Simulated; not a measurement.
# Mg_Si (+1) in a 72-atom cell of SiO2 (P3_121), part 2 of 2

Wanted: the geometry of Mg_Si at charge +1 in SiO2 (P3_121), and the states that it brings. We take a cell of 72 host atoms with 1 Si taken out and 1 Mg put in.

Plane-wave PAW DFT, r2SCAN; relaxation and single points of a defect supercell at fixed charge in a uniform background.

So far: The starting structure; Geometry, r2SCAN.

## 3. Single point on the relaxed structure

Level of this step: plane-wave PAW DFT, r2SCAN; single point of a charged defect supercell on the structure relaxed with r2SCAN; PAW set soft_1.

Defect states can disperse in a cell of this size, so the energy is taken again at a 2×2×2 shifted mesh, on the relaxed structure. This run also reports how far each state near the gap is spread, and the spin density at the nuclei.

The sampling is now a 2×2×2 shifted mesh.

File qp1_M3.point/input.yaml:

```yaml
crystal:
  checkpoint: "../qp1_M3.relax.run"
  host: checkpoint
total_charge: 1
basis:
  ecutwfc: 500
  xc_grid: 2
hamiltonian:
  xc: r2scan
  pseudopotentials: { kind: paw, paw: { folder: soft_1 } }
kpoints:
  mp_grid: { grid: [2, 2, 2], shift: [0.5, 0.5, 0.5] }
magnetization:
  spin_polarized: true
  initial_magnetization: 3
  spin_locking: { lock_magnetization: hard }
scf:
  occupations: { method: fermi_dirac, width: 0.01 }
  max_iter: 80
output:
  forces: true
  eigenvalues: true
  charged_corrections:
    epsilon: [2.49, 2.49, 2.52]
    static_epsilon: [4.64, 4.64, 4.86]
    defect_position: [0.265514, 0.265514, 0.5]
  eigenstates: { localisation: true }
  populations: true
  efg: {}
  band_densities: [{ bands: [v1, v1] }, { bands: [c1, c1] }]
  write_density: true
  write_potential: true
  volumetric_format: npy
  elf: true
checkpoint:
  read: "../qp1_M3.relax.run"
  write: "../qp1_M3.point.run"
  compress: false
  write_wavefunctions: false
  write_every: 100000
```

Started as:

```bash
$ dft run input.yaml --threads 8 --pin off --max-ram 15073MiB --backend cpu --events-out ev --progress --plain --runs-dir out
```

Numbers of over 12 decimals in the logs are rounded to 6 here.

The log of the run:

```text
[...]
crystal.checkpoint: the structure is that of <dir>, a `relax` run, at its step 11: its result, under r2scan at a charge of 1 e; 72 atoms read, 0 with a starting moment; crystal.structure_sha256 for this input is
[...]
Crystal: 72 atoms, lattice volume = 908.797 Å³
Basis set: ecut = 500 eV, 23025 PW (Γ), exchange–correlation on 144×144×160 points (8 copies of the dense FFT grid, shifted against one another)
Bands: 268, of which v1, the nominal top of the filled ones, is band 195 counted from 1 (194 counted from 0)
Symmetry: 1 space group operations
[...]
k-points: 4 of 8 (time reversal used)
[...]
Stability of the state it starts from, as read at its close in the collinear treatment: not read, because the mixer in use, unlike msr1, does not test its closes by its own steps (another_mixer); its run was given moments
Starting moments: Σ|m| = 3 μB on 72 of 72 sites; this step starts from the density that it was given
[...]
SCF iter  10: F=-44004.858771 eV  HF=-44004.858771 eV  |F-HF|=2.42e-8  |Δ(HF+E_count)|=   1.07e-7  Δρ=2.70e-6 (↑2.01e-6 ↓2.70e-6)  dr2=8.88e-8  dr2_τ=7.94e-10  dr2_m=3.10e-9  M=3.000 μB ∫|m|=3.368 μB  ethr=2.57e-11  ⟨swp⟩=11.4  Hψ=15205  notcnv=0
SCF 1 converged in 10 iterations: F = -44004.858771 eV  dr2 = 8.88e-8
[...]
this state was not tested for a lower state beside it, because the mixer in use, unlike msr1, does not test its closes by its own steps (another_mixer; see scf.mixing.algorithm and scf.lower_state_search)
SCF converged after 10 iterations
Magnetization: 3.0000 μB (196.0000 up, 193.0000 down)
Absolute magnetization: 3.3681 μB (∫|ρ↑−ρ↓|, with the PAW one-centre terms)
[...]
Per-site moments (μB) at R_I (Å): [(-0.000106919, 0.666637), (-0.00258637, 0.662184), (-8.874591894898663e-5, 0.663844), [... 69 left out ...]
Free energy (F): -44004.858771 eV
[...]
Internal energy: -44004.858771 eV  (E = F + TS)
E sigma→0 (E₀):  -44004.858771 eV
Entropy (-TS):   -0.000000 eV (-0.000 meV/atom)
Fermi energy:    2.401692 (↑ 5.479984, ↓ 2.401692) eV
[...]
--- Forces (eV/Å), atoms counted from 1 ---
  atom   1  Si    -0.00107845    -0.00250427    -0.00785876
  atom   2  Si     0.00900534    -0.00650879    -0.00410838
  [... 1 atom left out ...]
  atom   4  O      0.00103731     0.00033790    -0.00005986
  [... 4 atoms left out ...]
  atom   9  O      0.00355107     0.00406132     0.00315172
  atom  10  Mg     0.00192981    -0.00392837     0.00832767
  [... 1 atom left out ...]
  atom  12  Si    -0.00970134    -0.00454897     0.00017792
  [... 1 atom left out ...]
  atom  14  O      0.00287511     0.00131553    -0.00278267
  [... 1 atom left out ...]
  atom  16  O     -0.00292877     0.01087103    -0.00224339
  [... 13 atoms left out ...]
  atom  30  Si    -0.01015779    -0.00657243     0.00205444
  [... 1 atom left out ...]
  atom  32  O      0.00220965    -0.00027462     0.00355341
  [... 5 atoms left out ...]
  atom  38  Si    -0.00493510    -0.00074267    -0.00533472
  [... 34 atoms left out ...]
  max |Σ_I F_I| component: 9.63e-4 eV/Å
--- PAW observables at the nuclei: V_zz in 10²¹ V/m², potentials from the cell's mean, atoms counted from 1 ---
  [... 2 lines on atoms farther from the defect left out ...]
  atom   2  Si V_zz =    -1.411648   η = 0.1905   by run symmetry: allowed
            electrostatic potential = -1354.365329 V   contact ρ = 12845.645916 e/Å³   contact ρ_s (e/Å³): all electrons -0.201925, valence -0.195567
  [... 2 lines on atoms farther from the defect left out ...]
  atom   4  O  V_zz =    +9.675121   η = 0.8428   by run symmetry: allowed
[...]
atom   9  O  V_zz =   +19.019844   η = 0.5181   by run symmetry: allowed
[...]
atom  10  Mg V_zz =    +0.866453   η = 0.1759   by run symmetry: allowed
[...]
atom  12  Si V_zz =    -1.426247   η = 0.1505   by run symmetry: allowed
[...]
atom  14  O  V_zz =   +19.025920   η = 0.5173   by run symmetry: allowed
[...]
atom  16  O  V_zz =    +9.497304   η = 0.8541   by run symmetry: allowed
[...]
atom  30  Si V_zz =    +2.209642   η = 0.7829   by run symmetry: allowed
[...]
atom  32  O  V_zz =    +8.387479   η = 0.1559   by run symmetry: allowed
[...]
atom  38  Si V_zz =    +2.200493   η = 0.7909   by run symmetry: allowed
[...]
F Makov-Payne    = n/a  (the rows are of the electrons' constant alone; dft place-levels tells what screens the charge)
[...]
--- Band table (eV; the first three rows and the last of 8) ---
[...]
[... further k-points left out ...]
--- Löwdin populations: 72 sites ---
  site symbol       q [e]    m [muB]
     0     Si      2.1919    -0.0011
     1     Si      2.2189    -0.0204
  [... 1 atom left out ...]
     3      O      6.7746     0.4726
  [... 4 atoms left out ...]
     8      O      6.6027     0.7585
     9     Mg      8.3252    -0.0131
  [... 1 atom left out ...]
    11     Si      2.2188    -0.0203
  [... 1 atom left out ...]
    13      O      6.6025     0.7587
  [... 1 atom left out ...]
    15      O      6.7767     0.4692
  [... 13 atoms left out ...]
    29     Si      2.2054    -0.0324
  [... 1 atom left out ...]
    31      O      6.7793     0.0263
  [... 5 atoms left out ...]
    37     Si      2.2055    -0.0324
  [... 34 atoms left out ...]
  spilling = 0.013097 (of n_electrons = 389.000000)
--- Band densities, each state counted as filled ---
  window                                       electrons  max residual (eV)  cut levels
  bands: [v1, v1]                    1.000000 + 1.000000             8.6e-5           0
  bands: [c1, c1]                    1.000000 + 1.000000             5.8e-5           0
```

Run time: 1.7 min. Hardware: 8 threads of Intel Xeon Platinum 8223CL at 3.00GHz (Skylake/Cascade Lake), shared host; peak memory 10 GiB; 12 min of CPU time.

Under r2SCAN at a 2×2×2 shifted mesh the largest force component on this structure is 0.02 eV/Å.

From eigenstates.tsv, first k-point; energies on the run's zero. The participation number counts the atoms that a state is spread over, of 72; bands count from 0.

| spin | band | energy (eV) | occupation | participation | largest share on | share |
| --- | --- | --- | --- | --- | --- | --- |
| down | 187 | 1.856 | 1.00 | 25.8 | O59 | 0.09 |
| down | 188 | 1.902 | 1.00 | 33.4 | O36 | 0.06 |
| down | 189 | 1.924 | 1.00 | 34.2 | O70 | 0.06 |
| down | 190 | 1.949 | 1.00 | 34.0 | O44 | 0.06 |
| down | 191 | 1.978 | 1.00 | 31.1 | O63 | 0.07 |
| down | 192 | 2.240 | 1.00 | 5.6 | O16 | 0.29 |
| down | 193 | 2.564 | 0.00 | 6.4 | O14 | 0.29 |
| down | 194 | 2.646 | 0.00 | 4.3 | O9 | 0.37 |
| down | 195 | 2.798 | 0.00 | 4.9 | O4 | 0.30 |
| down | 196 | 9.456 | 0.00 | 67.3 | O34 | 0.02 |
| down | 197 | 10.124 | 0.00 | 51.8 | O40 | 0.04 |
| up | 190 | 1.814 | 1.00 | 32.7 | O33 | 0.07 |
| up | 191 | 1.845 | 1.00 | 25.1 | O59 | 0.09 |
| up | 192 | 1.884 | 1.00 | 32.0 | O31 | 0.06 |
| up | 193 | 1.917 | 1.00 | 34.6 | O25 | 0.05 |
| up | 194 | 1.934 | 1.00 | 28.7 | O68 | 0.08 |
| up | 195 | 1.971 | 1.00 | 28.9 | O63 | 0.08 |
| up | 196 | 9.415 | 0.00 | 66.5 | O14 | 0.02 |
| up | 197 | 10.086 | 0.00 | 51.4 | O40 | 0.04 |
| up | 198 | 10.161 | 0.00 | 54.9 | O67 | 0.03 |
| up | 199 | 10.329 | 0.00 | 60.8 | O26 | 0.03 |
| up | 200 | 10.818 | 0.00 | 53.6 | O15 | 0.03 |

Under r2SCAN at the first k-point of a 2×2×2 shifted mesh, the highest filled state is spin down, spread over 6 of 72 atoms, and the lowest empty one, 0.32 eV above it, is spin down, spread over 6 of 72 atoms.

Valence electrons by atom (Löwdin), nearest atoms first, with the excess over far atoms of the same element, which can also hold differences between inequivalent host sites (the log counts sites from 0):

| atom | distance from the centre (Å) | electrons | excess |
| --- | --- | --- | --- |
| Mg10 | 0.23 | 8.325 | - |
| O16 | 1.75 | 6.777 | -0.008 |
| O4 | 1.76 | 6.775 | -0.010 |
| O9 | 2.07 | 6.603 | -0.182 |
| O14 | 2.08 | 6.602 | -0.182 |
| Si12 | 3.10 | 2.219 | 0.026 |
| Si2 | 3.11 | 2.219 | 0.027 |
| Si38 | 3.34 | 2.205 | 0.013 |

The largest moments in the atoms' spheres: O14 0.55, O9 0.55, O4 0.35, O16 0.34, O42 0.10, O35 0.10 μB.

Isotropic hyperfine couplings from the contact spin densities (Fermi contact term with core polarisation, no dipolar part), the largest:

| atom | isotope | distance from the centre (Å) | contact spin density (e/Å³) | A (MHz) |
| --- | --- | --- | --- | --- |
| O9 | 17O | 2.07 | 0.657 | -19.7 |
| O14 | 17O | 2.08 | 0.655 | -19.6 |
| O4 | 17O | 1.76 | 0.437 | -13.1 |
| O16 | 17O | 1.75 | 0.436 | -13.1 |
| Si30 | 29Si | 3.35 | -0.288 | 12.6 |
| Si38 | 29Si | 3.34 | -0.288 | 12.6 |
| Si2 | 29Si | 3.11 | -0.202 | 8.9 |
| Si12 | 29Si | 3.10 | -0.200 | 8.8 |
| O42 | 17O | 4.15 | 0.171 | -5.1 |
| O35 | 17O | 4.16 | 0.167 | -5.0 |

Spin density in the bc plane at fractional x = 0.266, through the centre, with atoms of Si and O and Mg within 0.45 Å of it.

Values in e/Å³, 13 rows by 16 columns, each cell a mean:
```
 0.00  0.00  0.00  0.00  0.00  0.00  0.00  0.00  0.00  0.00  0.00  0.00  0.00  0.00  0.00  0.00
 0.00  0.00  0.00  0.00  0.00  0.00  0.00  0.00  0.00  0.00  0.00  0.00  0.00  0.00  0.00  0.00
 0.00  0.00  0.00  0.00  0.00  0.00  0.00  0.00  0.00  0.01  0.00  0.00  0.00  0.00  0.00  0.00
 0.00  0.00  0.02  0.02  0.00  0.00  0.00  0.00  0.00  0.00  0.00  0.00  0.00  0.00  0.00  0.00
 0.00  0.00  0.09  0.09  0.01  0.00  0.01  0.00 -0.01  0.00  0.00  0.00  0.00  0.00  0.00  0.00
 0.00  0.00  0.00  0.00  0.00  0.00  0.01  0.36  0.13  0.00  0.00  0.00  0.00  0.00  0.01  0.02
 0.00  0.00  0.00  0.00  0.00  0.00  0.02  0.13  0.06  0.00  0.00  0.00  0.00  0.00  0.00  0.01
 0.00  0.00  0.00  0.00  0.00  0.00  0.00  0.00  0.00  0.00  0.00  0.00  0.00  0.00  0.00  0.00
 0.00  0.00  0.00  0.00  0.01  0.00  0.00  0.00  0.00  0.00  0.00  0.00  0.00  0.00  0.00  0.00
 0.00  0.00  0.00  0.00  0.00  0.00  0.00  0.00  0.00  0.00  0.00  0.00  0.00  0.00  0.00  0.00
 0.00  0.00  0.00  0.00  0.00  0.00  0.00  0.00  0.00  0.00  0.00  0.00  0.00  0.00  0.00  0.00
 0.00  0.00  0.00  0.00  0.00  0.00  0.00  0.00  0.00  0.00  0.00  0.00  0.00  0.00  0.00  0.00
 0.00  0.00  0.00  0.00  0.00  0.00  0.00  0.00  0.00  0.00  0.00  0.00  0.00  0.00  0.00  0.00
```
Columns run along b (9.8 Å), rows up along c (10.8 Å). Atoms in or near the plane, at fractional coordinates: Si at (0.27, 0.00), Si at (0.00, 0.17), O at (0.44, 0.06), O at (0.14, 0.11), Mg at (0.29, 0.50), Si at (0.00, 0.67), O at (0.48, 0.57), Si at (0.76, 0.00), Si at (0.50, 0.17), O at (0.93, 0.06), Si at (0.78, 0.50), Si at (0.52, 0.68), O at (0.94, 0.56).

Electrostatic potential energy in the bc plane at fractional x = 0.266, through the centre, with atoms of Si and O and Mg within 0.45 Å of it. With pseudopotentials it is smooth inside the atoms' cores, unlike the true potential.

Values in eV, 13 rows by 16 columns, each cell a mean:
```
 10   9   4 -15 -22 -14   5   9  10   9   4 -15 -22 -12   6  10
 10   9   9   7   5   7   9  10   9   9   8   7   5   7   9  10
  3   6   9  10  10  10   9   7   1   3   8   9  10   9   9   7
-22  -8   6   9  10   9   7  -5 -23 -19   2   8   9   9   5 -12
-27 -14  -8  -1   8   8   5 -10 -26 -22  -4  -1   7   7   1 -20
  0   5   2  -3 -13  -5  -3 -26  -6   4   1 -10 -17 -11 -27 -27
  9   9   5 -15 -33 -22   2   3   7   8   4 -20 -18 -24  -7  -1
 10   9   8   3  -4   1   7   9  10   9   7   0  -9  -2   7  10
  9   9   9   9   9   9   9   9   7   9   9   9   9   9   9   9
 -5   2   8  10  10   9   7   1  -8   2   8  10  10   9   7   1
-26 -19   1   7   9   8   3 -22 -26 -17   2   8   9   9   3 -21
-19  -9 -22 -15   0   2 -14 -21 -18  -7 -15  -8  -1   1 -16 -22
  7   7   1 -21 -21 -20 -20 -11   7   7   1 -21 -20 -22 -25 -15
```
Columns run along b (9.8 Å; values clipped at the 3rd and 97th percentile), rows up along c (10.8 Å). Atoms in or near the plane, at fractional coordinates: Si at (0.27, 0.00), Si at (0.00, 0.17), O at (0.44, 0.06), O at (0.14, 0.11), Mg at (0.29, 0.50), Si at (0.00, 0.67), O at (0.48, 0.57), Si at (0.76, 0.00), Si at (0.50, 0.17), O at (0.93, 0.06), Si at (0.78, 0.50), Si at (0.52, 0.68), O at (0.94, 0.56).

ELF in the bc plane at fractional x = 0.266, through the centre, with atoms of Si and O and Mg within 0.45 Å of it. It is the smooth field of the valence electrons, not physical close to the nuclei.

Ten even steps from '_' (0.01) to '@' (0.85), each cell a mean:
```
::______............==++**++::______..........::++**##**
__________..::--==--..________________..::::::::......__
::::________::==++==::______::::..______..::--::________
####==..____..--==--..____==####++::____..::::..____..++
%%%%##--______....______..**%%@@%%++..______________--##
@@@@##--________________..++%%@@%%++..______________--##
****==::::::::..________..::++**++--..::::..________..==
....--**######==..____..----::....==**####==____..::::..
--::**@@@@@@@@**..__--**%%@@##--::##@@@@@@**....++##%%##
##::==%%@@@@%%==____**@@@@@@@@++::**%%@@@@##::==%%%%%%@@
%%::..++##++::::::..++@@@@%%%%==..--**%%##==::##@@##**@@
##::__..::__::--::--..##%%##++::____::--::::::++@@@@@@@@
==..________::----::__::----..______............==**##**
______________....____________________....::--::......__
__________..--====--..____..--::..______..::==--..______
====::____..--++++::____::++####++::______::--::______::
####++::____..::::______--##@@@@##==________..______::++
##%%**::________________--##@@@@##--________________::++
++++--::::::::__________..==****==::..::..__________..--
::..--**##%%##--____..--::..::::--++####**--____..::::..
::::**@@@@@@@@++..::**%%%%**::::**@@@@@@%%==__::**%%%%**
**::**@@%%@@@@**::**%%%%@@@@**::**%%@@@@@@++::##@@%%%%@@
**..--##%%@@%%==::%%@@%%%%@@**..--**%%%%##--::%%@@****@@
++..__--++++--::::**@@@@@@@@++..__::==--::--::**@@@@@@@@
```
Columns run along b (9.8 Å), rows up along c (10.8 Å). Atoms in or near the plane, at fractional coordinates: Si at (0.27, 0.00), Si at (0.00, 0.17), O at (0.44, 0.06), O at (0.14, 0.11), Mg at (0.29, 0.50), Si at (0.00, 0.67), O at (0.48, 0.57), Si at (0.76, 0.00), Si at (0.50, 0.17), O at (0.93, 0.06), Si at (0.78, 0.50), Si at (0.52, 0.68), O at (0.94, 0.56).

From the caveats of place-levels on the r2SCAN run of this state at a 2×2×2 shifted mesh, each cut to its opening words:

- charge +1 (3 μB): the far atoms show a dipole or second moment of the defect's charge, for which the correction takes or leaves out 0.059 eV: further moments aren't read, and [...]
- charge +1 (3 μB): its displacements don't fall off away from the defect: farther atoms stand 0.072 Å off the host's places
- charge +1 (3 μB): flagged: stability check not made

## 4. Summary of results

```yaml
charge: +1
total_moment: 3.00 μB, locked in the input
energy_gained_in_the_first_finished_relaxation_of_this_state_as_set_up: 6.63 eV, from the randomly displaced start
largest_displacement_from_the_ideal_sites: 0.49 Å
neighbours_of_mg10: O 1.89, O 1.89, O 1.93, O 1.93, Si 3.22, Si 3.23, Si 3.28, Si 3.28 Å
correction_by_place_levels_image_charge_and_alignment_r2scan: 0.30 eV
move_of_mg10_off_its_site: 0.23 Å
highest_filled_state_at_the_first_k_point: spin down, spread over 6 of 72 atoms
lowest_empty_state_at_the_first_k_point: 0.32 eV above it, spin down, spread over 6 of 72 atoms
largest_moment_in_an_atom_s_sphere: 0.55 μB on O14; 1 other comes within a tenth of that
largest_contact_hyperfine_coupling: -19.7 MHz (17O, O9)
```

What this shows: At charge +1 the cell relaxes by 6.63 eV from its start (a figure that depends in part on that start) in its first finished relaxation; after the last one (r2SCAN) atoms stand up to 0.49 Å from the ideal sites; at the first k-point the highest filled state is spread over 6 of 72 atoms and the lowest empty one lies 0.32 eV above it. place-levels (r2SCAN) holds charge +1 at 3 μB (lowest) and 1 μB (0.01 eV over the lowest), and puts (+1/0) at 0.22 eV above the valence top, with a gap of 6.60 eV. The energy fell by 6.635 eV from the randomly displaced start; against the sites as typed, O14 ends farthest off, by 0.49 Å, once the mean shift is taken out. Against a neutral run at the same places, place-levels reads the difference in charge as narrow (1.61 Å where it is widest against the cell, wide from 1.88 Å); the carrier so read can be that of either run. What this leaves open: r2SCAN makes the gap too small and tends to spread out bound carriers.

[Logs are printed without paths, hosts, clocks, repeated set-up lines and the standing remarks that a program may print on its own settings, such as how far it seeks lower states.]

[Hosts, paths, dates, database ids (printed as entryN), source tags and the programs' standing remarks are cut or masked in the printed files.]

[A defect's name tells the site on which it was built; relaxed atoms can leave that site.]

[For some hosts the program warned that the k-mesh of the response run may be too coarse for force constants and the static dielectric constant; such warnings are not shown here.]
